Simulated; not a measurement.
# Magnetic state of Ti3Sb from several starts

Does Ti3Sb prefer parallel or opposed moments?

Calculated with an electronic-structure code; LDA; plane-wave spin-polarised DFT, collinear, default PAW files, self-consistent single point.

**1. Starting point**

It takes space group Pm-3n (No. 223, cubic). Conventional cell: a = 5.218 Å, b = 5.218 Å, c = 5.218 Å, α = 90.00°, β = 90.00°, γ = 90.00°. Nearest to Ti lie 2 Ti at 2.61 Å and 4 Sb at 2.92 Å. Nearest to Sb lie 12 Ti at 2.92 Å. Farther neighbours are not listed.

**2. Start 1: ferro ++++++**

A self-consistent run from these starting moments shows which magnetic state they lead to.

All moments start parallel, the simplest order.

Input file input.yaml:

```yaml
crystal:
  lattice:
    - [5.2183, 0.0, 0.0]
    - [0.0, 5.2183, 0.0]
    - [0.0, 0.0, 5.2183]
  atoms:
    - { symbol: Ti, position: [0.0, 0.5, 0.25], spin: 1.0 }
    - { symbol: Ti, position: [0.0, 0.5, 0.75], spin: 1.0 }
    - { symbol: Ti, position: [0.25, 0.0, 0.5], spin: 1.0 }
    - { symbol: Ti, position: [0.75, 0.0, 0.5], spin: 1.0 }
    - { symbol: Ti, position: [0.5, 0.75, 0.0], spin: 1.0 }
    - { symbol: Ti, position: [0.5, 0.25, 0.0], spin: 1.0 }
    - { symbol: Sb, position: [0.0, 0.0, 0.0] }
    - { symbol: Sb, position: [0.5, 0.5, 0.5] }
magnetization:
  spin_polarized: true
kpoints:
  mp_grid: { grid: [8, 8, 8] }
hamiltonian:
  xc: lda
scf:
  occupations: { method: fermi_dirac, width: 0.1 }
  lower_state_search: "off"
checkpoint:
  write: ground.run
  compress: false
  write_wavefunctions: false
  write_every: 100000
```

The run is started by

```bash
dft run input.yaml --threads 4 --pin off --max-ram 8192MiB --backend cpu --events-out ev --progress --plain --runs-dir out
```

Numbers of over 12 decimals in the logs are rounded to 6 here.

The log of the run:

```text
Engine: dft, aarch64-unknown-linux-gnu
Pseudopotentials: kind: paw
Pseudopotential: Ti, paw, valence charge 12, recommended cutoff 420 eV (normal), Ti.paw
Pseudopotential: Sb, paw, valence charge 15, recommended cutoff 420 eV (normal), Sb.paw
Functional definition: SPW92
  exchange = slater_x
  correlation = pw_c
Crystal: 8 atoms, lattice volume = 142.098 Å³
Basis set: ecut = 420 eV, 2801 PW (Γ)
Bands: 65, of which v1, the nominal top of the filled ones, is band 51 counted from 1 (50 counted from 0)
Symmetry: 48 space group operations
Space group: Pm-3n (ITA 223), of the structure as read, at distance tolerance 5.2e-5 Å
Magnetic group: BNS 223.104 (UNI 1606), of the structure as read, at distance tolerance 5.2e-5 Å
k-points: 35 of 512
Non-local potential: Ti, projectors of the file, l = 0: 3, l = 1: 2, l = 2: 3, l = 3: 1
Non-local potential: Sb, projectors of the file, l = 0: 2, l = 1: 2, l = 2: 2, l = 3: 2
PAW form: soft (Blöchl's): semilocal exchange-correlation on the pseudo side does not see the compensation charge
PAW frozen core: Ti, regenerated for the run's functional, and the local potential with it (the file was generated under x = pbe(κ = 0.804, μ = 0.219515), c = pbe(β = 0.066725))
PAW frozen core: Sb, regenerated for the run's functional, and the local potential with it (the file was generated under x = pbe(κ = 0.804, μ = 0.219515), c = pbe(β = 0.066725))
PAW one-centre angular grid: Ti, 590 points (default); XC on 64 Gauss nodes
PAW one-centre angular grid: Sb, 590 points (default); XC on 64 Gauss nodes
Initial density: superposition of atomic densities (chi_scale 0.1, normalization cell, long waves kept (reshape's long-wave potential 0.00 eV rms))
Starting moments: Σ|m| = 6 μB on 6 of 8 sites
Initial wavefunctions: pseudopotential atomic-orbital guess
Functional: x = slater, c = lda
SCF iter   1: F=—  HF=-27378.917040 eV  |F-HF|=—  |Δ(HF+E_count)|=         —  Δρ=4.19e-2 (↑3.84e-2 ↓4.19e-2)  dr2=6.69e0  dr2_m=1.41e0  M=3.644 μB ∫|m|=3.691 μB  β_m=0.30  ethr=3.10e-3  ⟨swp⟩=5.9  Hψ=17516  notcnv=0
preconditioner: auto → Kerker (q_TF=auto, 2.582 Å⁻¹)  [metal: Δε(μ)=0.003 eV  Ē_g=4.374 eV  σ=0.100 eV  W_gap=0.01  n_scr=32 (ndim 8)  ℏωp=18.2 eV  f_vac=0.000  D(μ)=10.47/eV (n_scr^D=122)]
spin=Collinear: Kerker preconditioning applied to the charge; magnetization (m = ρ↑ − ρ↓) channel mixes plain (no charge-response kernel on spin).
SCF iter   2: F=—  HF=-27378.050862 eV  |F-HF|=—  |Δ(HF+E_count)|=   8.66e-1  Δρ=3.11e-2 (↑3.11e-2 ↓3.08e-2)  dr2=3.76e0  dr2_m=8.61e-1  M=3.311 μB ∫|m|=3.357 μB  β_m=0.30  ethr=3.10e-3  ⟨swp⟩=2.0  Hψ=5802  notcnv=0  defer=2
SCF iter   3: F=—  HF=-27376.977522 eV  |F-HF|=—  |Δ(HF+E_count)|=    1.07e0  Δρ=2.42e-2 (↑2.42e-2 ↓1.87e-2)  dr2=1.47e-1  dr2_m=5.60e-1  M=2.904 μB ∫|m|=2.950 μB  β_m=0.30  ethr=3.10e-3  ⟨swp⟩=3.2  Hψ=8144  notcnv=0  defer=4
SCF iter   4: F=—  HF=-27376.955750 eV  |F-HF|=—  |Δ(HF+E_count)|=   2.18e-2  Δρ=1.68e-2 (↑1.68e-2 ↓1.61e-2)  dr2=2.49e-2  dr2_m=3.46e-1  M=2.667 μB ∫|m|=2.709 μB  β_m=0.30  ethr=1.44e-4  ⟨swp⟩=2.3  Hψ=8575  notcnv=0  defer=3
SCF iter   5: F=—  HF=-27376.991406 eV  |F-HF|=—  |Δ(HF+E_count)|=   3.57e-2  Δρ=1.35e-2 (↑1.29e-2 ↓1.35e-2)  dr2=2.95e-3  dr2_m=2.26e-1  M=2.423 μB ∫|m|=2.462 μB  β_m=0.30  ethr=2.44e-5  ⟨swp⟩=2.0  Hψ=6897  notcnv=0  defer=3
SCF iter   6: F=—  HF=-27377.023641 eV  |F-HF|=—  |Δ(HF+E_count)|=   3.22e-2  Δρ=1.10e-2 (↑1.10e-2 ↓1.07e-2)  dr2=5.93e-4  dr2_m=1.54e-1  M=2.197 μB ∫|m|=2.233 μB  β_m=0.30  ethr=2.89e-6  ⟨swp⟩=2.5  Hψ=8642  notcnv=0  defer=3
SCF iter   7: F=—  HF=-27377.046758 eV  |F-HF|=—  |Δ(HF+E_count)|=   2.31e-2  Δρ=9.12e-3 (↑9.12e-3 ↓8.97e-3)  dr2=2.00e-4  dr2_m=1.06e-1  M=1.994 μB ∫|m|=2.027 μB  β_m=0.30  ethr=5.81e-7  ⟨swp⟩=2.1  Hψ=8218  notcnv=0  defer=3
SCF iter   8: F=—  HF=-27377.063702 eV  |F-HF|=—  |Δ(HF+E_count)|=   1.69e-2  Δρ=7.67e-3 (↑7.51e-3 ↓7.67e-3)  dr2=6.17e-5  dr2_m=7.51e-2  M=1.812 μB ∫|m|=1.842 μB  β_m=0.30  ethr=1.96e-7  ⟨swp⟩=2.5  Hψ=7716  notcnv=0  defer=3
SCF iter   9: F=—  HF=-27377.076474 eV  |F-HF|=—  |Δ(HF+E_count)|=   1.28e-2  Δρ=6.57e-3 (↑6.57e-3 ↓6.38e-3)  dr2=1.20e-4  dr2_m=5.46e-2  M=1.643 μB ∫|m|=1.671 μB  β_m=0.30  ethr=6.05e-8  ⟨swp⟩=3.0  Hψ=9367  notcnv=0  defer=3
Mixer restart at iter 9: flushing history
spin-set hold released at iteration 9 (site moments contracting): the magnetisation degrees of freedom join the quasi-Newton model from the next iteration; the mixer history was flushed
SCF iter  10: F=—  HF=-27377.086286 eV  |F-HF|=—  |Δ(HF+E_count)|=   9.81e-3  Δρ=5.62e-3 (↑5.62e-3 ↓5.49e-3)  dr2=9.00e-5  dr2_m=4.02e-2  M=1.492 μB ∫|m|=1.518 μB  β_m=0.37  ethr=6.05e-8  ⟨swp⟩=2.5  Hψ=8300  notcnv=0  defer=3
SCF iter  11: F=—  HF=-27377.112112 eV  |F-HF|=—  |Δ(HF+E_count)|=   2.58e-2  Δρ=2.87e-3 (↑2.87e-3 ↓2.82e-3)  dr2=3.56e-5  dr2_m=1.05e-2  M=0.925 μB ∫|m|=0.942 μB  β_m=0.82  ethr=6.05e-8  ⟨swp⟩=3.0  Hψ=9731  notcnv=0  defer=3
SCF iter  12: F=—  HF=-27377.126174 eV  |F-HF|=—  |Δ(HF+E_count)|=   1.41e-2  Δρ=4.75e-4 (↑4.35e-4 ↓4.75e-4)  dr2=1.70e-5  dr2_m=2.65e-4  M=0.211 μB ∫|m|=0.215 μB  β_m=0.91  ethr=3.49e-8  ⟨swp⟩=3.2  Hψ=9873  notcnv=0  defer=3
SCF iter  13: F=—  HF=-27377.126961 eV  |F-HF|=—  |Δ(HF+E_count)|=   7.87e-4  Δρ=7.03e-5 (↑7.03e-5 ↓4.97e-5)  dr2=1.22e-5  dr2_m=1.19e-6  M=0.015 μB ∫|m|=0.015 μB  β_m=0.82  ethr=1.67e-8  ⟨swp⟩=3.0  Hψ=9556  notcnv=0  defer=1
SCF iter  14: F=—  HF=-27377.126961 eV  |F-HF|=—  |Δ(HF+E_count)|=   1.88e-7  Δρ=1.83e-5 (↑1.74e-5 ↓1.83e-5)  dr2=9.38e-7  dr2_m=2.01e-7  M=0.006 μB ∫|m|=0.006 μB  β_m=0.85  ethr=1.20e-8  ⟨swp⟩=2.0  Hψ=8218  notcnv=0  defer=1
iter 15 did not close the SCF: its close was put off for a magnetic moment that had not settled (scf_convergence_deferred on its scf_iter line)
SCF iter  15: F=-27377.126962 eV  HF=-27377.126962 eV  |F-HF|=1.25e-8  |Δ(HF+E_count)|=   5.37e-7  Δρ=4.97e-6 (↑4.97e-6 ↓4.39e-6)  dr2=9.03e-8  dr2_m=8.41e-9  M=0.001 μB ∫|m|=0.001 μB  β_m=0.92  ethr=9.80e-11  ⟨swp⟩=1.0  Hψ=11467  notcnv=0
SCF iter  16: F=-27377.126962 eV  HF=-27377.126962 eV  |F-HF|=2.41e-9  |Δ(HF+E_count)|=   1.60e-8  Δρ=1.07e-6 (↑1.02e-6 ↓1.07e-6)  dr2=4.24e-9  dr2_m=5.02e-11  M=-0.000 μB ∫|m|=0.000 μB  ethr=8.85e-11  ⟨swp⟩=1.0  Hψ=10407  notcnv=0
WARN: the starting moments were not kept: the SCF closed with an absolute magnetisation of 7.5e-5 μB, where they sum to 6 μB in size (6 sites). That is at most 0.1 of that sum. Measured as dr2_m measures the in/out step, that magnetisation stands 2.8e-10 eV from none, at or under the dr2_threshold of 1.0e-7 eV: it is no larger than a step whose dr2_m would equal this threshold. The system may hold no moment; this SCF [...]
SCF 1 converged in 16 iterations: F = -27377.126962 eV  dr2 = 4.24e-9
  greatest PAW one-centre occupation: 0.999 electrons in one spin orbital (limit 2), on the Ti atom at site 5 (counted from 0), in its partial waves of l = 0
SCF converged after 16 iterations
Magnetization: -0.0001 μB (51.0000 up, 51.0000 down)
Absolute magnetization: 0.0001 μB (∫|ρ↑−ρ↓|, with the PAW one-centre terms)
Spin contamination: 0.0000 ħ² per cell (⟨S²⟩ above its minimum at these occupations)
Per-site moments (μB) at R_I (Å): [(-8.242077867628127e-6, 1.076274375), (-8.242077867593973e-6, 1.076274375), (-8.242077867712392e-6, 1.076274375), (-8.24207786774987e-6, 1.076274375), (-8.242077867495253e-6, 1.076274375), (-8.242077867586045e-6, 1.076274375), (-4.286653972790075e-7, 1.203311), (-4.286653968270891e-7, 1.203311)]
Free energy (F): -27377.126962 eV
Harris-Foulkes:  -27377.126962 eV  (|F-HF|=2.41e-9)
Internal energy: -27376.692779 eV  (E = F + TS)
E sigma→0 (E₀):  -27376.909871 eV
Entropy (-TS):   -0.434183 eV (-54.273 meV/atom)
Fermi energy:    14.183457 eV
--- Per-component energies (eV) ---
  E_band       = -1076.336730
  E_kinetic    = 2062.058168
  E_local      = -7302.697238  (includes V_loc(G=0)·N_el)
  E_nonlocal   = 815.638804
  E_hartree    = 3157.556123
  E_xc         = -859.474526
  E_vxc        = -929.773597  (∫ρ·V_xc dr)
  E_paw        = -14856.858972  (= ΣΔE_a)
  E_vpaw       = -2036.672065  (= ΣTr[D̂ρ^β])
  E_aug_tail   = 0.000585  (compensation charges beyond the density's cutoff)
  E_ewald      = -10395.989071
  E_core_change = 3.073349  (= ΣΔE_core)
  E_smearing   = -0.434183  (= −TS)
  E_closure    = 0.000000  (closes the sum)
  Σ components = -27377.126962   (vs F -27377.126962, Δ=0.00e0)
```

Elapsed: 20 s, on 4 threads of Arm Neoverse V2, shared host; peak memory 0.79 GiB; 76 s of CPU time.

The column dr2 measures how far the density is from self-consistency, as an energy; F and HF (Harris–Foulkes) agree once it is small.

The site moment vanishes on all atoms.

The run ends non-magnetic by the rule used here (no moment over 0.15 μB; the largest is 0.000).

**3. Run 2 (antiferro +−+−+−)**

Now an order with opposed moments, at the same cutoff and smearing.

input.yaml, the sections that differ from step 2:

```yaml
crystal:
  lattice:
    - [5.2183, 0.0, 0.0]
    - [0.0, 5.2183, 0.0]
    - [0.0, 0.0, 5.2183]
  atoms:
    - { symbol: Ti, position: [0.0, 0.5, 0.25], spin: 1.0 }
    - { symbol: Ti, position: [0.0, 0.5, 0.75], spin: -1.0 }
    - { symbol: Ti, position: [0.25, 0.0, 0.5], spin: 1.0 }
    - { symbol: Ti, position: [0.75, 0.0, 0.5], spin: -1.0 }
    - { symbol: Ti, position: [0.5, 0.75, 0.0], spin: 1.0 }
    - { symbol: Ti, position: [0.5, 0.25, 0.0], spin: -1.0 }
    - { symbol: Sb, position: [0.0, 0.0, 0.0] }
    - { symbol: Sb, position: [0.5, 0.5, 0.5] }
output:
  write_density: true
  write_potential: true
  elf: true
  volumetric_format: npy
# magnetization, kpoints, hamiltonian, scf, checkpoint: as in step 2
```

The log of the run:

```text
[...]
Crystal: 8 atoms, lattice volume = 142.098 Å³
Basis set: ecut = 420 eV, 2801 PW (Γ)
Bands: 65, of which v1, the nominal top of the filled ones, is band 51 counted from 1 (50 counted from 0)
Symmetry: 6 space group operations
[...]
k-points: 65 of 512 (time reversal used)
[...]
Starting moments: Σ|m| = 6 μB on 6 of 8 sites
Starting magnetic order: antiferromagnet; an inversion exchanges its spin sublattices: spin-degenerate at every k-point
[...]
SCF iter   1: F=—  HF=-27378.921639 eV  |F-HF|=—  |Δ(HF+E_count)|=         —  Δρ=4.00e-2 (↑4.00e-2 ↓4.00e-2)  dr2=6.92e0  dr2_m=1.34e0  M=-0.000 μB ∫|m|=3.221 μB  β_m=0.30  ethr=3.10e-3  ⟨swp⟩=5.8  Hψ=33320  notcnv=0
[...]
SCF iter  17: F=-27377.126962 eV  HF=-27377.126962 eV  |F-HF|=2.18e-11  |Δ(HF+E_count)|=  1.64e-10  Δρ=1.35e-7 (↑1.35e-7 ↓8.33e-8)  dr2=3.18e-11  dr2_m=9.06e-12  M=-0.000 μB ∫|m|=0.000 μB  ethr=1.00e-12  ⟨swp⟩=1.0  Hψ=24224  notcnv=0
[...]
SCF 1 converged in 17 iterations: F = -27377.126962 eV  dr2 = 3.18e-11
[...]
SCF converged after 17 iterations
Magnetization: -0.0000 μB (51.0000 up, 51.0000 down)
Absolute magnetization: 0.0000 μB (∫|ρ↑−ρ↓|, with the PAW one-centre terms)
[...]
Per-site moments (μB) at R_I (Å): [(-3.1652160170863387e-6, 1.076274375), (-3.5936925407165244e-7, 1.076274375), (-3.1652160171021236e-6, 1.076274375), (-3.5936925424500694e-7, 1.076274375), (-3.1652160170298598e-6, 1.076274375), (-3.593692540124804e-7, 1.076274375), (2.4260806842599314e-8, 1.203311), (2.4260806788010033e-8, 1.203311)]
Free energy (F): -27377.126962 eV
[...]
Internal energy: -27376.692780 eV  (E = F + TS)
E sigma→0 (E₀):  -27376.909871 eV
Entropy (-TS):   -0.434182 eV (-54.273 meV/atom)
Fermi energy:    14.183467 eV
[...]
--- Band table (eV; the first three rows and the last of 130) ---
  k-point 0 ↑: bands = [... 47 lower, 12.8896, 13.6525, 13.9608, 13.9608, 13.9608, 14.4997, 14.4997, 15.4023, ... 10 higher]
  k-point 1 ↑: bands = [... 47 lower, 13.0357, 13.6723, 13.9568, 13.9568, 13.9606, 14.4926, 14.4963, 15.6048, ... 10 higher]
  k-point 2 ↑: bands = [... 47 lower, 13.2583, 13.7270, 13.9226, 13.9226, 13.9541, 14.4167, 14.4346, 15.5867, ... 10 higher]
  k-point 64 ↓: bands = [... 47 lower, 13.4436, 14.4977, 14.4977, 14.4977, 14.4977, 14.4977, 14.4977, 14.6246, ... 10 higher]
```

Run time: 80 s. Hardware: 4 threads; peak memory 1 GiB.

The site moment vanishes on all atoms.

The run ends non-magnetic by the rule used here (no moment over 0.15 μB; the largest is 0.000).

Valence density in the ac plane at fractional y = 0.000, with atoms of Ti and Sb within 0.2 Å of it. It is the smooth field of the valence electrons, not physical close to the nuclei.

Values in e/Å³, 14 rows by 14 columns, each cell a mean:
```
13  5  1  0  0  0  0  0  0  0  0  1  2  9
 3  1  1  0  0  0  0  0  0  0  0  0  1  2
 1  0  0  0  0  0  0  0  0  0  0  0  0  1
 0  0  0  0  0  0  0  0  0  0  0  0  0  0
 0  0  1  1  1  0  0  0  0  1  1  1  0  0
 0  1  3  6  4  1  0  0  1  3  6  5  1  0
 0  1  6  9  8  3  1  0  1  5  9  8  3  0
 0  1  4  8  7  2  0  0  1  4  8  7  2  0
 0  0  1  3  2  1  0  0  0  1  3  2  1  0
 0  0  0  0  0  0  0  0  0  0  0  0  0  0
 0  0  0  0  0  0  0  0  0  0  0  0  0  0
 1  1  0  0  0  0  0  0  0  0  0  0  1  1
 7  3  1  0  0  0  0  0  0  0  0  0  1  5
19  7  1  0  0  0  0  0  0  0  0  1  3 13
```
Columns run along a (5.2 Å), rows up along c (5.2 Å). Atoms in or near the plane, at fractional coordinates: Ti at (0.25, 0.50), Ti at (0.75, 0.50), Sb at (0.00, 0.00).

ELF in the ac plane at fractional y = 0.000, with atoms of Ti and Sb within 0.2 Å of it. It is the smooth field of the valence electrons, not physical close to the nuclei.

Ten even steps from '_' (0.00) to '@' (0.66), each cell a mean:
```
__..==##**========++##**--__
::==**##************####++--
****##**++##%%@@%%**++******
##++--::::==%%@@**--::::==**
==::::++==::++##----++==::--
----%%%%%%**--====####%%**::
--**%%..==%%==--**%%..==%%--
--++%%++**##----++%%==**##--
--::++####====++--++####--::
++--..::::--##%%++::::..::==
##**++====**@@@@%%++--==**##
==++**##**########**####**++
__::++##**++==++==++##**==..
____==##**==------==##**::__
```
Columns run along a (5.2 Å), rows up along c (5.2 Å). Atoms in or near the plane, at fractional coordinates: Ti at (0.25, 0.50), Ti at (0.75, 0.50), Sb at (0.00, 0.00).

**4. What came out**

| Property | Result |
| --- | --- |
| lowest state found | non-magnetic |
| starts that kept a moment | 0 of 2 |

In words: None of the 2 starts keeps a moment, so these runs find no magnetism at this level; orders in larger cells may still exist. The runs' energies spread over under 0.001 meV an atom.

What this leaves open: Only free energies at a smearing of 0.1 eV are compared; with states at the Fermi level the differences shift at zero width. Only 1 distinct end states were reached, which is no proof of the ground state: further patterns and wavevectors are not in the ranking. The cell is a database entry; whether it is the phase that this substance takes at low temperature was not checked, so the results belong to this structure alone. The program's own search for lower states was off in the run that this rests on.

[Logs and program files are shortened in this print: banners, set-up blocks, solver, clock and traceback lines can be left out without a mark of their own.]

[Logs are printed without paths, hosts, clocks, repeated set-up lines and the standing remarks that a program may print on its own settings, such as how far it seeks lower states.]

[Hosts, paths, dates, database ids (printed as entryN), source tags and the programs' standing remarks are cut or masked in the printed files.]

[Where a cell is said to come from a database of computed structures, the database is the Materials Project.]
